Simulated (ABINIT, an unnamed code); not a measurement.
## LiH2N (P-42_1m): changed settings of a GW run in ABINIT

A base run on LiH2N (P-42_1m), then changed inputs.

Calculated with ABINIT 10.8.3; LDA and many-body steps on it, plane waves.

### 1. The structure

The structure is tetragonal, space group P-42_1m (No. 113). Conventional cell: a = 3.550 Å, b = 3.550 Å, c = 4.748 Å, α = 90.00°, β = 90.00°, γ = 90.00°. Nearest to Li lie 4 N at 2.06 Å. Nearest to H lie 1 N at 1.02 Å. Nearest to N lie 2 H at 1.02 Å and 4 Li at 2.06 Å. Farther neighbours and most contacts between anions are not listed.

The cell and positions are those that the Materials Project relaxed with its own functionals (PBE, PBE+U or r2SCAN), kept fixed.

### 2. Screening, 4×4×2 mesh, 49 bands, screening to 114.3 eV

This step: ABINIT 10.8.3; RPA screening on LDA, plane waves, norm-conserving pseudopotentials.

The RPA dielectric matrix is built and inverted for each q.

Contents of run.abi:

```
acell 3*1.0 Angstrom
rprim 
  3.549629640000 0.000000000000 0.000000000000
  0.000000000000 3.549629640000 0.000000000000
  0.000000000000 0.000000000000 4.747717750000
ntypat 3
znucl 3 1 7
natom 8
typat 1 1 2 2 2 2 3 3
xred 
  0.500000000000 0.500000000000 0.000000000000
  0.000000000000 0.000000000000 0.000000000000
  0.155680380000 0.655680380000 0.640877360000
  0.344319620000 0.155680380000 0.359122640000
  0.844319620000 0.344319620000 0.640877360000
  0.655680380000 0.844319620000 0.359122640000
  0.000000000000 0.500000000000 0.780522380000
  0.500000000000 0.000000000000 0.219477620000
pp_dirpath "pseudos"
pseudos "Li.upf, H.upf, N.upf"
ecut 36
ngkpt 4 4 2
nshiftk 1
shiftk 0 0 0
kptopt 1
chksymbreak 0
istwfk *1
occopt 1
irdwfk 1
optdriver 3
nband 49
ecuteps 4.2
inclvkb 2
awtr 1
symchi 1
indata_prefix "in"
outdata_prefix "out"
tmpdata_prefix "tmp"
```

Started as:

```console
> OMP_NUM_THREADS=1 mpirun -n 4 abinit run.abi > log
```

Output:

```text
.Version 10.8.3 of ABINIT. v10.8.2 released Aug 2026.

 Symmetries : space group P-4 2_1 m (#113); Bravais tP (primitive tetrag.)
[... echo of the input left out ...]
== DATASET  1 ==================================================================
-   mpi_nproc: 4, omp_nthreads: 1 (-1 if OMP is not activated)

--- !DatasetInfo
iteration_state: {dtset: 1, }
dimensions: {natom: 8, nkpt: 12, mband: 49, nsppol: 1, nspinor: 1, nspden: 1, mpw: 4184, }
cutoff_energies: {ecut:  36.0, pawecutdg:  -1.0, }
electrons: {nelect:   2.00000000E+01, charge:   0.00000000E+00, occopt:   1.00000000E+00, tsmear:   1.00000000E-02, }

 SCREENING: Calculation of the susceptibility and dielectric matrices

 Based on a program developped by R.W. Godby, V. Olevano, G. Onida, and L. Reining.
 Incorporated in ABINIT by V. Olevano, G.-M. Rignanese, and M. Torrent.
.Using double precision arithmetic ; gwpc =  8

[... cell and pseudopotentials left out ...]
--------------------------------------------------------------------------------

 ==== K-mesh for the wavefunctions ====
 Number of points in the irreducible wedge :    12
[... list of points left out ...]
 Together with  8 symmetry operations and time-reversal symmetry
 yields    32 points in the full Brillouin Zone.

 ==== Q-mesh for the screening function ====
 Number of points in the irreducible wedge :    12
[... list of points left out ...]
 Together with  8 symmetry operations and time-reversal symmetry
 yields    32 points in the full Brillouin Zone.

 setmesh: FFT mesh size selected  =    30x   30x   36
          total number of points  =        32400

 vcoul_init : cutoff-mode = AUXILIARY_FUNCTION
 q-points for optical limit:   1
     1)      0.000010    0.000020    0.000030

- screening: taking advantage of time-reversal symmetry
- Maximum band index for partially occupied states nbvw = 10
- Remaining bands to be divided among processors   nbcw = 39
- Number of bands treated by each node ~9

 Number of electrons calculated from density =   20.0000; Expected =   20.0000
 average of density, n =  0.049543
 r_s =    1.6891
 omega_plasma =   21.4707 [eV]

 calculating chi0 at frequencies [eV] :
  1    0.000000E+00    0.000000E+00
  2    0.000000E+00    2.147073E+01

--------------------------------------------------------------------------------
  q-point number  1        q = ( 0.000000, 0.000000, 0.000000) [r.l.u.]
--------------------------------------------------------------------------------
[... chi0 elements left out ...]
 For q-point:  0.000010 0.000020 0.000030
  dielectric constant =   2.7924
  dielectric constant without local fields =   3.1065

  Average fulfillment of the sum rule on Im[epsilon] for q-point    1 :     49.34  [%]
[... wings left out ...]
  q-point number  2        q = ( 0.250000, 0.000000, 0.000000) [r.l.u.]
--------------------------------------------------------------------------------
[... chi0 elements left out ...]
  Average fulfillment of the sum rule on Im[epsilon] for q-point    2 :     64.72  [%]

 [... 10 further q-points ...]
```

It took 25 s on 4 MPI ranks of Intel Xeon Platinum 8259CL at 2.50GHz (Skylake/Cascade Lake), shared host; peak memory 0.89 GiB.

Numbers from this step:

- ε∞ with local fields, on this mesh, along the program's q direction: 2.792
- the same without local fields: 3.107
- plasma frequency: 21.47 eV
- plane waves in the screening matrix: 157

Local fields lower ε∞ by 10 %. On a Γ-centred mesh this coarse the value itself is usually too large, while a short band sum pulls it down.

### 3. Base

The self-energy is evaluated for the states that the input lists, and the levels follow from it, in one-shot runs by the linearised quasiparticle equation.

This step: G0W0 on LDA, plane waves, norm-conserving pseudopotentials.

Edit run.abi of step 2 so:

```diff
@@ -29,8 +29,15 @@
 irdwfk 1
-optdriver 3
+optdriver 4
 nband 49
+gwcalctyp 0
+ecutsigx 36
+symsigma 1
+nkptgw 1
+kptgw 
+  0.0000000000 0.0000000000 0.0000000000
+bdgw 
+  9 12
 ecuteps 4.2
-inclvkb 2
-awtr 1
-symchi 1
+irdscr 1
+ppmodel 1
 indata_prefix "in"
```

Output:

```text
.Version 10.8.3 of ABINIT. v10.8.2 released Aug 2026.

 Symmetries : space group P-4 2_1 m (#113); Bravais tP (primitive tetrag.)
[... echo of the input left out ...]
== DATASET  1 ==================================================================
-   mpi_nproc: 4, omp_nthreads: 1 (-1 if OMP is not activated)

--- !DatasetInfo
iteration_state: {dtset: 1, }
dimensions: {natom: 8, nkpt: 12, mband: 49, nsppol: 1, nspinor: 1, nspden: 1, mpw: 4184, }
cutoff_energies: {ecut:  36.0, pawecutdg:  -1.0, }
electrons: {nelect:   2.00000000E+01, charge:   0.00000000E+00, occopt:   1.00000000E+00, tsmear:   1.00000000E-02, }

 SIGMA: Calculation of the GW corrections

 Based on a program developped by R.W. Godby, V. Olevano, G. Onida, and L. Reining.
 Incorporated in ABINIT by V. Olevano, G.-M. Rignanese, and M. Torrent.
.Using double precision arithmetic ; gwpc =  8

[... cell and pseudopotentials left out ...]
--------------------------------------------------------------------------------

 ==== K-mesh for the wavefunctions ====
 Number of points in the irreducible wedge :    12
[... list of points left out ...]
 Together with  8 symmetry operations and time-reversal symmetry
 yields    32 points in the full Brillouin Zone.

 ==== Q-mesh for screening function ====
 Number of points in the irreducible wedge :    12
[... list of points left out ...]
 Together with  8 symmetry operations and time-reversal symmetry
 yields    32 points in the full Brillouin Zone.

 vcoul_init : cutoff-mode = AUXILIARY_FUNCTION
 q-points for optical limit:   1
     1)      0.000010    0.000020    0.000030
 setmesh: FFT mesh size selected  =    40x   40x   50
          total number of points  =        80000

 Number of electrons calculated from density =   20.0000; Expected =   20.0000
 average of density, n =  0.049543
 r_s =    1.6891
 omega_plasma =   21.4707 [eV]

 === KS Band Gaps ===
  >>>> For spin  1
   Minimum direct gap =   3.3082 [eV], located at k-point      :   0.0000  0.0000  0.0000
   Fundamental gap    =   3.3082 [eV], Top of valence bands at :   0.0000  0.0000  0.0000
                                       Bottom of conduction at :   0.0000  0.0000  0.0000
 SIGMA fundamental parameters:
 PLASMON POLE MODEL  1
 number of plane-waves for SigmaX                 4173
 number of plane-waves for SigmaC and W            157
 number of plane-waves for wavefunctions          4173
 number of bands                                    49
 number of independent spin polarizations            1
 number of spinorial components                      1
 number of k-points in IBZ                          12
 number of q-points in IBZ                          12
 number of symmetry operations                       8
 number of k-points in BZ                           32
 number of q-points in BZ                           32
 number of frequencies for dSigma/dE                 9
 frequency step for dSigma/dE [eV]                0.25
 number of omega for Sigma on real axis              0
 max omega for Sigma on real axis  [eV]           0.00
 zcut for avoiding poles [eV]                     0.10

 EPSILON^-1 parameters (SCR file):
 dimension of the eps^-1 matrix on file            157
 dimension of the eps^-1 matrix used               157
 number of plane-waves for wavefunctions          4173
 number of bands                                    49
 number of q-points in IBZ                          12
 number of frequencies                               2
 number of real frequencies                          1
 number of imag frequencies                          1

 matrix elements of self-energy operator (all in [eV])

 Perturbative Calculation

--- !SelfEnergy_ee
iteration_state: {dtset: 1, }
kpoint     : [   0.000,    0.000,    0.000, ]
spin       : 1
KS_gap     :    3.308
QP_gap     :    5.564
Delta_QP_KS:    2.256
data: !SigmaeeData |
     Band     E0 <VxcDFT>   SigX SigC(E0)      Z dSigC/dE  Sig(E)    E-E0       E
        9  -0.200 -15.852 -20.254   3.422   0.795  -0.258 -16.630  -0.778  -0.978
       10  -0.200 -15.852 -20.254   3.422   0.795  -0.258 -16.630  -0.778  -0.978
       11   3.108 -10.318  -5.653  -2.914   0.844  -0.185  -8.840   1.478   4.586
       12   4.922  -7.800  -3.051  -3.117   0.858  -0.166  -6.400   1.400   6.322

== END DATASET(S) ==============================================================
================================================================================

 -outvars: echo values of variables after computation  --------
           etotal      0.0000000000E+00
            nband          49
             nkpt          12
          spgroup         113
 [... the other variables as echoed above ...]

 Calculation completed.
```

Elapsed: 5 s, on 4 MPI ranks; peak memory 0.64 GiB; 19 s of CPU time.

This step gave:

- G0W0 gap on the points computed: 5.564 eV
- starting gap on the mesh: 3.308 eV
- k of the valence top: 0, 0, 0
- k of the conduction bottom: 0, 0, 0
- Z at the valence top: 0.795
- Z at the conduction bottom: 0.844
- least direct G0W0 gap on the computed points: 5.564 eV

The gap on the mesh goes from 3.31 eV to 5.56 eV, a correction of +2.26 eV.

### 4. Another k mesh than the file's

Edit run.abi of step 3 so:

```diff
@@ -21,3 +21,3 @@
 ecut 36
-ngkpt 4 4 2
+ngkpt 5 5 3
 nshiftk 1
```

Output:

```text
.Version 10.8.3 of ABINIT. v10.8.2 released Aug 2026.

 Symmetries : space group P-4 2_1 m (#113); Bravais tP (primitive tetrag.)
================================================================================
 Values of the parameters that define the memory need of the present run
     intxc =       0    ionmov =       0      iscf =       7    lmnmax =       4
     lnmax =       4     mgfft =      50  mpssoang =       2    mqgrid =    3001
     natom =       8  nloc_mem =       1    nspden =       1   nspinor =       1
    nsppol =       1      nsym =       8    n1xccc =    2501    ntypat =       3
    occopt =       1   xclevel =       1
-    mband =          49        mffmem =           1         mkmem =           3
       mpw =        4179          nfft =       80000          nkpt =          12
================================================================================
  Rough estimation (10% accuracy) of disk space for files :
================================================================================

--------------------------------------------------------------------------------
------------- Echo of variables that govern the present computation ------------
--------------------------------------------------------------------------------
 -outvars: echo values of preprocessed input variables --------
            acell      1.8897261259E+00  1.8897261259E+00  1.8897261259E+00 Bohr

             bdgw           9      12
      chksymbreak           0
             ecut      3.60000000E+01 Hartree
          ecuteps      4.20000000E+00 Hartree
         ecutsigx      3.60000000E+01 Hartree
          ecutwfn      3.60000000E+01 Hartree
-          fftalg         312
           irdscr           1
           irdwfk           1

              ixc       -1012
[...]
R(1)=  6.7078279  0.0000000  0.0000000  G(1)=  0.1490796  0.0000000  0.0000000
 R(2)=  0.0000000  6.7078279  0.0000000  G(2)=  0.0000000  0.1490796  0.0000000
 R(3)=  0.0000000  0.0000000  8.9718863  G(3)=  0.0000000  0.0000000  0.1114593
 Unit cell volume ucvol=  4.0368962E+02 bohr^3
 Angles (23,13,12)=  9.00000000E+01  9.00000000E+01  9.00000000E+01 degrees

--- Pseudopotential description ------------------------------------------------
- Li Generated using ONCVPSP code by D. R. Hamann
-  3.00000   3.00000  180309                  znucl, zion, pspdat
12 -1012 1 -1 1944                            pspcod,pspxc,lmax,lloc,mmax
     nproj     2     2
  pspatm : epsatm=    2.61415252
         --- l  ekb(1:nproj) -->
[...]
pspatm: atomic psp has been read  and splines computed

- H Generated using ONCVPSP code by D. R. Hamann
-  1.00000   1.00000  180309                  znucl, zion, pspdat
12 -1012 1 -1 1180                            pspcod,pspxc,lmax,lloc,mmax
     nproj     2     1
  pspatm : epsatm=    0.35439867
         --- l  ekb(1:nproj) -->
[...]
1   -0.275071
 pspatm: atomic psp has been read  and splines computed

- N Generated using ONCVPSP code by D. R. Hamann
-  7.00000   5.00000  180309                  znucl, zion, pspdat
12 -1012 1 -1 1058                            pspcod,pspxc,lmax,lloc,mmax
     nproj     2     2
  pspatm : epsatm=    5.30777321
         --- l  ekb(1:nproj) -->
             0    7.408032    0.617798
             1   -4.361519   -1.032581
 pspatm: atomic psp has been read  and splines computed

   3.45228922E+02                                ecore*ucvol(ha*bohr**3)
--------------------------------------------------------------------------------

--- !ERROR
message: |
    hdr%kptrlatt_orig: [4, 0, 0, 0, 4, 0, 0, 0, 2]
    dtset%kptrlatt_orig: [5, 0, 0, 0, 5, 0, 0, 0, 3]

--- !ERROR
message: |
    hdr%kptrlatt_orig: [4, 0, 0, 0, 4, 0, 0, 0, 2]
    dtset%kptrlatt_orig: [5, 0, 0, 0, 5, 0, 0, 0, 3]

--- from the log ---
hdr%kptrlatt_orig: [4, 0, 0, 0, 4, 0, 0, 0, 2]
    dtset%kptrlatt_orig: [5, 0, 0, 0, 5, 0, 0, 0, 3]
```

It took 2.5 s on 4 MPI ranks; peak memory 0.06 GiB.

The run stopped with an error after 2.5 s.

The program's words: hdr%kptrlatt_orig: [4, 0, 0, 0, 4, 0, 0, 0, 2] dtset%kptrlatt_orig: [5, 0, 0, 0, 5, 0, 0, 0, 3]

The fault put into this input: another k mesh than the file's.

### 5. The runs together

Times are wall times on 4 MPI ranks of Intel Xeon Platinum 8259CL at 2.50GHz (Skylake/Cascade Lake), shared host, good to a factor of about two. A run's time includes the screening step that it read.

```
 run   mesh  bands  screening cutoff (eV)  DFT gap (eV)  gap on the mesh (eV)  direct (eV)  ε∞ used  time
base  4×4×2     49                  114.3         3.308                 5.564        5.564     2.79  30 s
```

### 6. Results

* base: 5.564 eV
* known limits: not at the basis limit; coarse k mesh

Bands and cutoff are finite, so the gap is not at the basis limit. The miss can reach some tenths of an eV and take either sign; the mesh is an error of its own. In the G0W0 run levels were corrected at 1 k point alone, so a gap called «on the mesh» is the least over those, and an edge elsewhere would be missed. The 4×4×2 mesh is coarse for this cell, which bears on the long-range parts of exchange and screening.

[Paths, hosts, dates, memory and timing lines, banners, echoed tables and standing remarks are left out of the program output.]

[Logs are printed without paths, hosts, clocks, repeated set-up lines and the standing remarks that a program may print on its own settings, such as how far it seeks lower states.]

[Runs of the session that timed out or met a known fault of the program may be left out.]

[Hosts, paths, dates, database ids (printed as entryN), source tags and the programs' standing remarks are cut or masked in the printed files.]

[G0W0 gaps are taken among the corrected bands and points alone; a level outside them can change the order at an edge.]

[Where the unnamed code stands beside ABINIT at settings called matched, ABINIT's density can come from a denser mesh and the files from another edition; pairs whose starting gaps differed by over 0.03 eV were left out, so agreement reads better than it is.]
